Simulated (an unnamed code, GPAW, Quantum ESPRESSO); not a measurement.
## Bands by layer and vacuum level of monolayer T-CdCl2

Wanted: the bands by layer, the work function or ionisation potential, and valence spectra of monolayer T-CdCl2. Spin–orbit coupling is left out of the bands unless a step names it.

Program: unnamed code, Quantum ESPRESSO 7.5 and GPAW 26.7.0. Level of theory: DFT, LDA, plane-wave PAW, default files, scalar-relativistic, in the first sound run; inputs show where later runs differ. Results are calculated unless marked as measured.

### Step 1. Starting point

Symmetry: P-1, No. 2, triclinic system. Conventional cell: a = 3.858 Å, b = 3.858 Å, c = 6.217 Å, α = 83.27°, β = 84.05°, γ = 60.22°. Cd has 6 Cl at 2.65 to 2.66 Å nearest. Cl has 3 Cd at 2.65 to 2.66 Å nearest. Farther neighbours and most contacts between anions are not listed.

### Step 2. The crystal that the slab is cut from

The crystal itself, as given and without relaxation, is the reference for what the surface changes.

Input file input.yaml:

```yaml
crystal:
  lattice:
    - [3.8576183332, 0.0, 0.0]
    - [1.9161804328, 3.3483750065, 0.0]
    - [0.6446736942, 0.4710961944, 6.1654527205]
  atoms:
    - { symbol: Cd, position: [0.5, 0.5, 0.0] }
    - { symbol: Cl, position: [0.18815458, 0.19996249, 0.76692978] }
    - { symbol: Cl, position: [0.81184542, 0.80003751, 0.23307022] }
kpoints:
  mp_grid: { grid: [8, 8, 6] }
scf:
  occupations: { method: fermi_dirac, width: 0.02 }
  n_extra_bands: 12
hamiltonian:
  xc: lda
  pseudopotentials: { kind: paw }
output:
  forces: true
  stress: true
  efg: { contact_densities: true }
  dos:
    projected: true
    de: 0.05
    e_range: [-30, 12]
    nscf_kmesh: { grid: [12, 12, 6] }
```

Started as:

```sh
> dft run input.yaml --threads 4 --pin off --max-ram 12288MiB --backend cpu --events-out ev --progress --plain --runs-dir out
```

Numbers of over 12 decimals in the logs are rounded to 6 here.

The log of the run:

```text
scf.n_extra_bands = 12 over 17 filled bands (N_el = 34.0): the run solves 29 bands
Cd: output.efg is read without spin–orbit coupling, which moves field gradients at and beside such atoms by some per cent and up to a factor of two; PAW files take it under magnetization.noncollinear and magnetization.spin_orbit
Engine: dft, aarch64-unknown-linux-gnu
Pseudopotentials: kind: paw
Pseudopotential: Cd, paw, valence charge 20, recommended cutoff 420 eV (normal), Cd.paw
Pseudopotential: Cl, paw, valence charge 7, recommended cutoff 420 eV (normal), Cl.paw
Functional definition: SPW92
  exchange = slater_x
  correlation = pw_c
Crystal: 3 atoms, lattice volume = 79.638 Å³
Basis set: ecut = 420 eV, 1573 PW (Γ)
Bands: 29, of which v1, the nominal top of the filled ones, is band 17 counted from 1 (16 counted from 0)
Symmetry: 2 space group operations
Space group: P-1 (ITA 2), of the structure as read, at distance tolerance 4.3e-5 Å
k-points: 196 of 384
Non-local potential: Cd, projectors of the file, l = 0: 3, l = 1: 2, l = 2: 2, l = 3: 1
Non-local potential: Cl, projectors of the file, l = 0: 2, l = 1: 2, l = 2: 2
PAW form: soft (Blöchl's): semilocal exchange-correlation on the pseudo side does not see the compensation charge
PAW frozen core: Cd, regenerated for the run's functional, and the local potential with it (the file was generated under x = pbe(κ = 0.804, μ = 0.219515), c = pbe(β = 0.066725))
PAW frozen core: Cl, regenerated for the run's functional, and the local potential with it (the file was generated under x = pbe(κ = 0.804, μ = 0.219515), c = pbe(β = 0.066725))
PAW one-centre angular grid: Cd, 590 points (default); XC on 64 Gauss nodes
PAW one-centre angular grid: Cl, 110 points (default); XC on 64 Gauss nodes
Initial density: superposition of atomic densities (neutral atoms: chi_scale 0, normalization atom), corrected by the library's trained network
Initial wavefunctions: pseudopotential atomic-orbital guess
Functional: x = slater, c = lda
SCF iter   1: F=—  HF=-10209.144401 eV  |F-HF|=—  |Δ(HF+E_count)|=         —  Δρ=8.28e-3  dr2=5.14e-2  ethr=1.77e-3  ⟨swp⟩=6.1  Hψ=26334  notcnv=0  defer=213
preconditioner: auto → Resta (q_TF=auto, 2.367 Å⁻¹)  ε∞=2.7  [insulator: Δε(μ)=3.173 eV  Ē_g=16.049 eV  σ=0.020 eV  W_gap=1.00  n_scr=22 (ndim 8)  ℏωp=21.2 eV  f_vac=0.184  D(μ)=0.00/eV (n_scr^D=0)  ε∞_Penn≈2.7]
SCF iter   2: F=—  HF=-10209.128921 eV  |F-HF|=—  |Δ(HF+E_count)|=   1.55e-2  Δρ=3.35e-3  dr2=6.91e-3  ethr=1.51e-4  ⟨swp⟩=3.0  Hψ=10778  notcnv=0  defer=979
SCF iter   3: F=—  HF=-10209.126966 eV  |F-HF|=—  |Δ(HF+E_count)|=   1.95e-3  Δρ=9.29e-4  dr2=4.35e-4  ethr=2.03e-5  ⟨swp⟩=2.1  Hψ=6088  notcnv=0  defer=979
SCF iter   4: F=—  HF=-10209.126901 eV  |F-HF|=—  |Δ(HF+E_count)|=   6.52e-5  Δρ=2.44e-4  dr2=5.13e-5  ethr=1.28e-6  ⟨swp⟩=2.8  Hψ=7958  notcnv=0  defer=979
SCF iter   5: F=—  HF=-10209.126877 eV  |F-HF|=—  |Δ(HF+E_count)|=   2.36e-5  Δρ=5.90e-5  dr2=3.44e-6  ethr=1.51e-7  ⟨swp⟩=2.0  Hψ=6860  notcnv=0  defer=979
SCF iter   6: F=—  HF=-10209.126879 eV  |F-HF|=—  |Δ(HF+E_count)|=   1.97e-6  Δρ=1.12e-5  dr2=1.20e-7  ethr=1.01e-8  ⟨swp⟩=2.0  Hψ=6518  notcnv=0  defer=979
SCF iter   7: F=-10209.126879 eV  HF=-10209.126879 eV  |F-HF|=3.21e-9  |Δ(HF+E_count)|=   4.19e-8  Δρ=2.14e-6  dr2=4.64e-9  ethr=2.94e-10  ⟨swp⟩=9.2  Hψ=23026  notcnv=0
SCF 1 converged in 7 iterations: F = -10209.126879 eV  dr2 = 4.64e-9
  greatest PAW one-centre occupation: 1.000 electrons in one spin orbital (limit 2), on the Cd atom at site 0 (counted from 0), in its partial waves of l = 0
NSCF: frozen V_eff on 436 k-points
SCF converged after 7 iterations
Free energy (F): -10209.126879 eV
Harris-Foulkes:  -10209.126879 eV  (|F-HF|=3.21e-9)
Internal energy: -10209.126879 eV  (E = F + TS)
E sigma→0 (E₀):  -10209.126879 eV
Fermi energy:    4.500665 eV
--- Per-component energies (eV) ---
  E_band       = -599.811441
  E_kinetic    = 824.849029
  E_local      = -5325.244070  (includes V_loc(G=0)·N_el)
  E_nonlocal   = 103.179305
  E_hartree    = 2399.613749
  E_xc         = -385.218299
  E_vxc        = -461.503471  (∫ρ·V_xc dr)
  E_paw        = -5199.388234  (= ΣΔE_a)
  E_vpaw       = -540.322180  (= ΣTr[D̂ρ^β])
  E_aug_tail   = 0.000209  (compensation charges beyond the density's cutoff)
  E_ewald      = -2628.066121
  E_core_change = 1.147552  (= ΣΔE_core)
  E_smearing   = -0.000000  (= −TS)
  E_closure    = 0.000000  (closes the sum)
  Σ components = -10209.126879   (vs F -10209.126879, Δ=0.00e0)
--- Forces (eV/Å), atoms counted from 1 ---
  atom   1  Cd     0.00000000     0.00000000     0.00000000
  atom   2  Cl     0.00444473    -0.00673479     0.37082286
  atom   3  Cl    -0.00444473     0.00673479    -0.37082286
  max |Σ_I F_I| component: 0.00e0 eV/Å
--- Stress (GPa, compression-positive) ---
       -3.561805       0.047325      -0.016864
        0.047325      -3.616827       0.006618
       -0.016864       0.006618      -2.895365
  P = ⅓ Tr σ = -3.3580 GPa (-33.580 kbar)
--- PAW observables at the nuclei: V_zz in 10²¹ V/m², potentials from the cell's mean, atoms counted from 1 ---
  atom   1  Cd V_zz =    +1.950095   η = 0.0846   by run symmetry: allowed
            electrostatic potential = -7701.082142 V   contact ρ = 1031683.797853 e/Å³
  atom   2  Cl V_zz =    -3.452025   η = 0.0391   by run symmetry: allowed
            electrostatic potential = -1774.259356 V   contact ρ = 23907.596927 e/Å³
  atom   3  Cl V_zz =    -3.452025   η = 0.0391   by run symmetry: allowed
            electrostatic potential = -1774.259356 V   contact ρ = 23907.596927 e/Å³
--- Band table (eV; the first three rows and the last of 196) ---
  k-point 0: bands = [... 13 lower, 2.2668, 2.5950, 2.7142, 2.7973, 6.1045, 8.8173, 11.7834, 11.8864, ... 8 higher]
  k-point 1: bands = [... 13 lower, 2.2348, 2.3812, 2.7501, 2.7913, 6.3307, 8.7957, 11.7824, 11.8496, ... 8 higher]
  k-point 2: bands = [... 13 lower, 2.1788, 2.2322, 2.7779, 2.8104, 6.7818, 8.7177, 11.7843, 11.7990, ... 8 higher]
  k-point 195: bands = [... 13 lower, 1.4054, 1.7644, 2.3982, 2.6322, 7.4044, 9.7763, 11.5899, 12.4649, ... 8 higher]
```

Wall time 14 s (4 threads of Arm Neoverse V1, shared host); peak memory 0.69 GiB; 52 s of CPU time.

Numbers from this step:

```
free energy                                    : -10209.1269 eV
Fermi energy                                   : 4.501 eV
symmetry operations                            : 2
pressure                                       : -3.358 GPa
gap on the k-mesh                              : 3.262 eV
zero of energy                                 : valence-band maximum
share of occupied states in no projected shell : 0.0074 of the occupied states in the window
```

Maxima picked by a test of local sharpness, so broad peaks and shoulders can be missing; peaks within 0.45 eV of a curve's cut are left out. Valence peaks, by row:

```csv
photon energy (eV),binding energy (eV),height (% of the maximum within 13 eV),main shell,its share (%)
21.2,6.138,91.51,Cd 4d,90.27
21.2,3.188,32.84,Cl 3p,97.67
21.2,1.338,69.8,Cl 3p,99.23
21.2,0.2376,100,Cl 3p,97.95
100,12.99,62,Cl 3s,97.8
100,6.138,100,Cd 4d,92.76
100,3.188,24.85,Cl 3p,88.47
100,1.338,48.11,Cl 3p,98.68
100,0.2376,69.45,Cl 3p,96.66
150,12.99,82.32,Cl 3s,98.16
150,6.138,100,Cd 4d,90.32
150,3.188,33.02,Cl 3p,89.02
150,1.338,64.15,Cl 3p,98.94
150,0.2376,92.03,Cl 3p,97.52
1487,12.99,21.51,Cl 3s,94.94
1487,6.138,100,Cd 4d,99.04
1487,1.338,4.951,Cl 3p,87.86
1487,0.2376,8.599,Cl 3p,71.53
9252,13.04,92.35,Cl 3s,97.27
9252,6.138,100,Cd 4d,97.59
9252,3.188,12.67,Cd 5s,69.06
9252,1.338,4.708,Cl 3p,78.82
9252,0.2376,7.797,Cl 3p,67.31
```

Recipe: projected DOS times atomic cross section and asymmetry factor (linear light, 54.7° from the polarisation), occupied states only, Fermi edge at 77 K, a Lorentzian width of 0.1 eV growing by 0 eV per eV of binding energy, and a resolution of 0.45 eV. Curves are cut 10 eV under the photon energy, above any shell that the free atom's threshold puts out of reach, or at the lower edge of the window: 11.2 eV at 21.2 eV, 15.1 eV at 100 eV, 15.1 eV at 150 eV, 15.1 eV at 1486.7 eV and 15.1 eV at 9251.7 eV. Matrix elements of the solid and inelastic losses aren't modelled, nor non-dipole terms, which matter above 3 keV.

How the area divides among the shells (%):

```csv
shell,21.2 eV,100 eV,150 eV,1486.7 eV,9251.7 eV
Cd 5s,0.0,0.4,0.5,0.7,5.4
Cd 4d,23.9,28.2,22.2,73.1,47.3
Cl 3s,0.0,17.0,18.4,13.9,40.3
Cl 3p,76.0,54.4,58.9,12.1,6.8
```

Cross sections used, in Mb an electron:

```csv
shell,21.2 eV,100 eV,150 eV,1486.7 eV,9251.7 eV
Cd 5s,0.0084,0.020,0.012,3.6e-4,1.0e-5
Cd 4d,0.96,0.086,0.037,0.0026,6.4e-6
Cl 3s,-,0.13,0.079,0.0012,1.4e-5
Cl 3p,2.7,0.15,0.088,3.8e-4,8.2e-7
```

At this lattice the functional leaves a pressure of -3.4 GPa, which narrows the bands against the functional's own equilibrium.

### Step 3. Relaxation

System of this step: CdCl2. The cell holds 3 atoms: 2 Cl and 1 Cd. Cell: a = 3.858 Å, b = 3.858 Å, c = 17.874 Å, α = 90.0°, β = 90.0°, γ = 60.2°. It derives from CdCl2. How the cell was made: sheets cut from a layered crystal; 1 sheet. Regions: L1, 1 atom (1 Cl); L2, 1 atom (1 Cd); L3, 1 atom (1 Cl). Vacuum lies along c.

The cut or typed positions aren't at rest, and spectra shift with geometry, so the relaxation comes first. A dispersion term is on. Its parameters are those fitted for PBE, a rough choice beside LDA, which binds strongly by itself.

Input file input.yaml:

```yaml
crystal:
  lattice:
    - [3.857618333, 0.0, 0.0]
    - [1.916180433, 3.348375006, 0.0]
    - [0.0, 0.0, 17.8739668439]
  atoms:
    - { symbol: Cl, position: [0.931737611, 0.973523063, 0.580395328] }
    - { symbol: Cd, position: [0.597230627, 0.640693977, 0.5] }
    - { symbol: Cl, position: [0.262723643, 0.30786489, 0.419604672] }
kpoints:
  mp_grid: { grid: [6, 6, 1] }
scf:
  occupations: { method: fermi_dirac, width: 0.02 }
  n_extra_bands: 8
hamiltonian:
  xc: lda
  pseudopotentials: { kind: paw }
  dispersion: d3bj
output:
  forces: true
  write_potential: true
  volumetric_format: []
relax:
  f_tol: 0.03
  max_steps: 45
```

The log of the run:

```text
Warning: the engine holds no damping parameters fitted to this dispersion correction and functional, so the run takes those fitted to pbe (hamiltonian.dispersion, under Limitations)
[...]
Crystal: 3 atoms, lattice volume = 230.874 Å³
Basis set: ecut = 420 eV, 4539 PW (Γ)
Bands: 25, of which v1, the nominal top of the filled ones, is band 17 counted from 1 (16 counted from 0)
Symmetry: 2 space group operations
[...]
k-points: 20 of 36
[...]
SCF iter   1: F=—  HF=-10209.611869 eV  |F-HF|=—  |Δ(HF+E_count)|=         —  Δρ=4.82e-3  dr2=5.23e-2  ethr=1.77e-3  ⟨swp⟩=9.4  Hψ=2984  notcnv=0  defer=1
[...]
SCF iter   6: F=-10209.592416 eV  HF=-10209.592416 eV  |F-HF|=4.78e-8  |Δ(HF+E_count)|=   3.27e-8  Δρ=8.83e-6  dr2=1.25e-7  ethr=4.35e-9  ⟨swp⟩=8.1  Hψ=3303  notcnv=0
SCF 1 converged in 6 iterations: F = -10209.592416 eV  dr2 = 1.25e-7
[...]
relax step   1: F+E_penalty+E_count = -10209.59241597 eV  Δ(F+E_penalty+E_count) = +0.000e0 eV  max|allowed force component| = 4.841e-1 eV/Å  Δτ_max = 0.0000 Å  (6 SCF iters, dr2 threshold 2.25e-5 eV, accepted)
[...]
iter 1 solved again at ethr=7.56e-5 eV; its pass at ethr=3.10e-3 eV (dr2=2.57e-2 eV) is discarded
SCF iter   1: F=—  HF=-10209.610833 eV  |F-HF|=—  |Δ(HF+E_count)|=         —  Δρ=3.12e-3  dr2=3.08e-2  ethr=7.56e-5  ⟨swp⟩=1.9  Hψ=2470  notcnv=0  defer=41
eigensolver tolerance schedule calibrated: the retry pair's looser diagonalisation under-reported the residual by θ = 0.16 (0.10/decade); ethr = c·dr2/N_el runs at the constant in force after the calibration composes with the one it found (an armed cap, an earlier calibration), c = 9.6e-2
[...]
SCF iter   2: F=—  HF=-10209.601474 eV  |F-HF|=—  |Δ(HF+E_count)|=   9.36e-3  Δρ=1.39e-3  dr2=2.53e-3  ethr=7.56e-5  ⟨swp⟩=3.0  Hψ=758  notcnv=0  defer=41
[...]
SCF iter   5: F=-10209.600725 eV  HF=-10209.600725 eV  |F-HF|=1.76e-7  |Δ(HF+E_count)|=   2.23e-6  Δρ=3.09e-5  dr2=1.34e-6  ethr=4.14e-8  ⟨swp⟩=11.2  Hψ=3983  notcnv=0
SCF 2 converged in 5 iterations: F = -10209.600725 eV  dr2 = 1.34e-6
relax step   2: F+E_penalty+E_count = -10209.60072482 eV  Δ(F+E_penalty+E_count) = -8.309e-3 eV  max|allowed force component| = 4.646e-1 eV/Å  Δτ_max = 0.1538 Å  (5 SCF iters, dr2 threshold 1.46e-5 eV, accepted)
SCF iter   1: F=—  HF=-10209.634917 eV  |F-HF|=—  |Δ(HF+E_count)|=         —  Δρ=1.36e-3  dr2=5.15e-3  ethr=1.70e-4  ⟨swp⟩=5.1  Hψ=1652  notcnv=0  defer=44
[...]
SCF iter   4: F=-10209.633104 eV  HF=-10209.633105 eV  |F-HF|=1.09e-6  |Δ(HF+E_count)|=   1.32e-5  Δρ=4.02e-5  dr2=2.64e-6  ethr=3.97e-8  ⟨swp⟩=12.0  Hψ=4003  notcnv=0
SCF 3 converged in 4 iterations: F = -10209.633104 eV  dr2 = 2.64e-6
relax step   3: F+E_penalty+E_count = -10209.63310419 eV  Δ(F+E_penalty+E_count) = -3.238e-2 eV  max|allowed force component| = 2.754e-2 eV/Å  Δτ_max = 0.0667 Å  (4 SCF iters, dr2 threshold 1.35e-5 eV, accepted)
[...]
SCF iter   3: F=-10209.633105 eV  HF=-10209.633105 eV  |F-HF|=6.92e-9  |Δ(HF+E_count)|=   4.33e-8  Δρ=7.81e-6  dr2=9.33e-8  ethr=2.94e-10  ⟨swp⟩=9.2  Hψ=2785  notcnv=0
SCF 4 converged in 3 iterations: F = -10209.633105 eV  dr2 = 9.33e-8
relax step   4: F+E_penalty+E_count = -10209.63310501 eV  Δ(F+E_penalty+E_count) = -8.233e-7 eV  max|allowed force component| = 2.767e-2 eV/Å  Δτ_max = 0.0000 Å  (3 SCF iters, accepted)
NSCF: frozen V_eff on 20 k-points
the band table was solved once a step of the walk had ended and its energy, with any forces and stress, was formed, with the checks that follow a solve (3194 applications of the Hamiltonian). They found nothing against the state; the energy, forces and stress were not computed again (output.eigenvalues in the input reference)
WARN: The output density's exchange-correlation potential varies sharply where the density is thin. Do not read a vacuum level from v_tot or v_xc, or from such a field of the output density. On a cell that repeats whose density bears no net charge and no dipole along the vacuum's axis use v_es (v_loc + v_h of the components); under efield.dipole_correction with no amplitude use v_es + v_field, which holds any externa [...]
SCF converged after 3 iterations
Free energy (F): -10209.633105 eV
[...]
Internal energy: -10209.633105 eV  (E = F + TS)
E sigma→0 (E₀):  -10209.633105 eV
Fermi energy:    -2.366646 eV
[...]
--- Forces (eV/Å), atoms counted from 1 ---
  atom   1  Cl    -0.00397060     0.00116284     0.02766801
  atom   2  Cd     0.00000000     0.00000000     0.00000000
  atom   3  Cl     0.00397060    -0.00116284    -0.02766801
  max |Σ_I F_I| component: 0.00e0 eV/Å
--- Band table (eV; the first three rows and the last of 20) ---
  k-point 0: bands = [... 13 lower, -5.0127, -4.9163, -4.3537, -4.3443, -0.4394, 1.5667, 3.4915, 3.5104, ... 4 higher]
  k-point 1: bands = [... 13 lower, -5.2599, -4.8584, -4.7920, -4.3525, 0.2401, 2.3190, 3.4166, 3.8157, ... 4 higher]
  k-point 2: bands = [... 13 lower, -5.7456, -5.4264, -4.5568, -4.3468, 0.6731, 2.5919, 4.4625, 4.6075, ... 4 higher]
  k-point 19: bands = [... 13 lower, -6.0100, -5.5351, -4.4480, -4.3547, 0.4838, 2.6133, 4.9428, 5.3268, ... 4 higher]
--- Relaxed structure (4 steps of the walk, 4 accepted, 0 SCFs on fresh bases) ---
  F+E_penalty+E_count = -10209.63310501 eV   max|allowed force component| = 2.767e-2 eV/Å
  atoms:
    - { symbol: Cl, position: [0.931124, 0.973953, 0.575526] }
    - { symbol: Cd, position: [0.597231, 0.640694, 0.5] }
    - { symbol: Cl, position: [0.263338, 0.307435, 0.424474] }
```

The job ended after 4.3 s (4 threads; peak memory 0.51 GiB).

Relaxation path:

```csv
step,energy less that of the first step (eV),largest force component (eV/Å)
1,0.0000,0.4841
2,-0.0083,0.4646
3,-0.0407,0.0275
4,-0.0407,0.0277
```

Forces are held to the 2 operations that the run works with; a distortion that breaks them can't arise in this run.

The atoms that moved most (Å):

```csv
atom,dx,dy,dz,length
Cl1,-0.002,0.001,-0.087,0.087
Cl3,0.002,-0.001,0.087,0.087
```

Final coordinates:

```xyz
3
Lattice="3.8576 0.0000 0.0000 1.9162 3.3484 0.0000 0.0000 0.0000 17.8740" Properties=species:S:1:pos:R:3
Cl    5.4582    3.2612   10.2869
Cd    3.5316    2.1453    8.9370
Cl    1.6050    1.0294    7.5870
```

Numbers from this step:

| Item | Value |
| --- | --- |
| free energy | -10209.6331 eV |
| Fermi energy | -2.367 eV |
| gap on the k-mesh | 3.901 eV |
| ionisation potential, upper face | 8.108 eV |
| upper vacuum level less the lowest empty level (Kohn–Sham affinity) | 4.207 eV |
| ionisation potential, lower face | 8.108 eV |

The relaxation ends 14 meV an atom lower, with a largest force component of 0.028 eV/Å.

(Part 1 of 8 ends here.)

[Logs are printed without paths, hosts, clocks, repeated set-up lines and the standing remarks that a program may print on its own settings, such as how far it seeks lower states.]

[Hosts, paths, dates, database ids (printed as entryN), source tags and the programs' standing remarks are cut or masked in the printed files.]

[Maps of the electrostatic potential energy from the unnamed code leave out the sawtooth potential of an applied field or a dipole correction, so their vacuum need not be flat; work functions include it.]
